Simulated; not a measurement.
Records of electronic-structure calculations.

**HfPbO3 (Pm-3m): the cell at rest**

Symmetry: Pm-3m, No. 221, cubic system. The conventional cell has a = 4.119 Å, b = 4.119 Å, c = 4.119 Å, α = 90.00°, β = 90.00°, γ = 90.00°. Hf has 6 O at 2.06 Å nearest. Nearest to Pb lie 12 O at 2.91 Å. Nearest to O lie 2 Hf at 2.06 Å. Farther neighbours and most contacts between anions are not listed.

- method: DFT PBEsol, scalar-relativistic, plane waves, PAW; PAW set soft_1
- program: unnamed code
- settings of one run: cutoff 420 eV, 12×12×12 k-mesh, fixed occupations, PAW set soft 1
- cost: 4 runs, 25 s in all on 4 threads of Arm Neoverse V1, shared host (the runs of this entry)
- notes: Spin-orbit coupling is left out, which can matter for the heavy elements here. The PAW files were made for PBE and serve the other functionals too.
- space group after relaxation (within 0.01 Å): Pm-3m
- lattice constant a: 4.119 Å
- lattice constant b: 4.119 Å
- lattice constant c: 4.119 Å
- volume per atom: 14.0 Å³
- gap on the k-mesh: 2.38 eV

The forces vanish by symmetry and the pressure is -0.003 GPa, within the tolerances set. The cell now holds 13.98 Å³/atom. The relaxation keeps the symmetry of its start, so it says nothing on stability against lower symmetry.

[Hosts, paths, dates, database ids (printed as entryN), source tags and the programs' standing remarks are cut or masked in the printed files.]
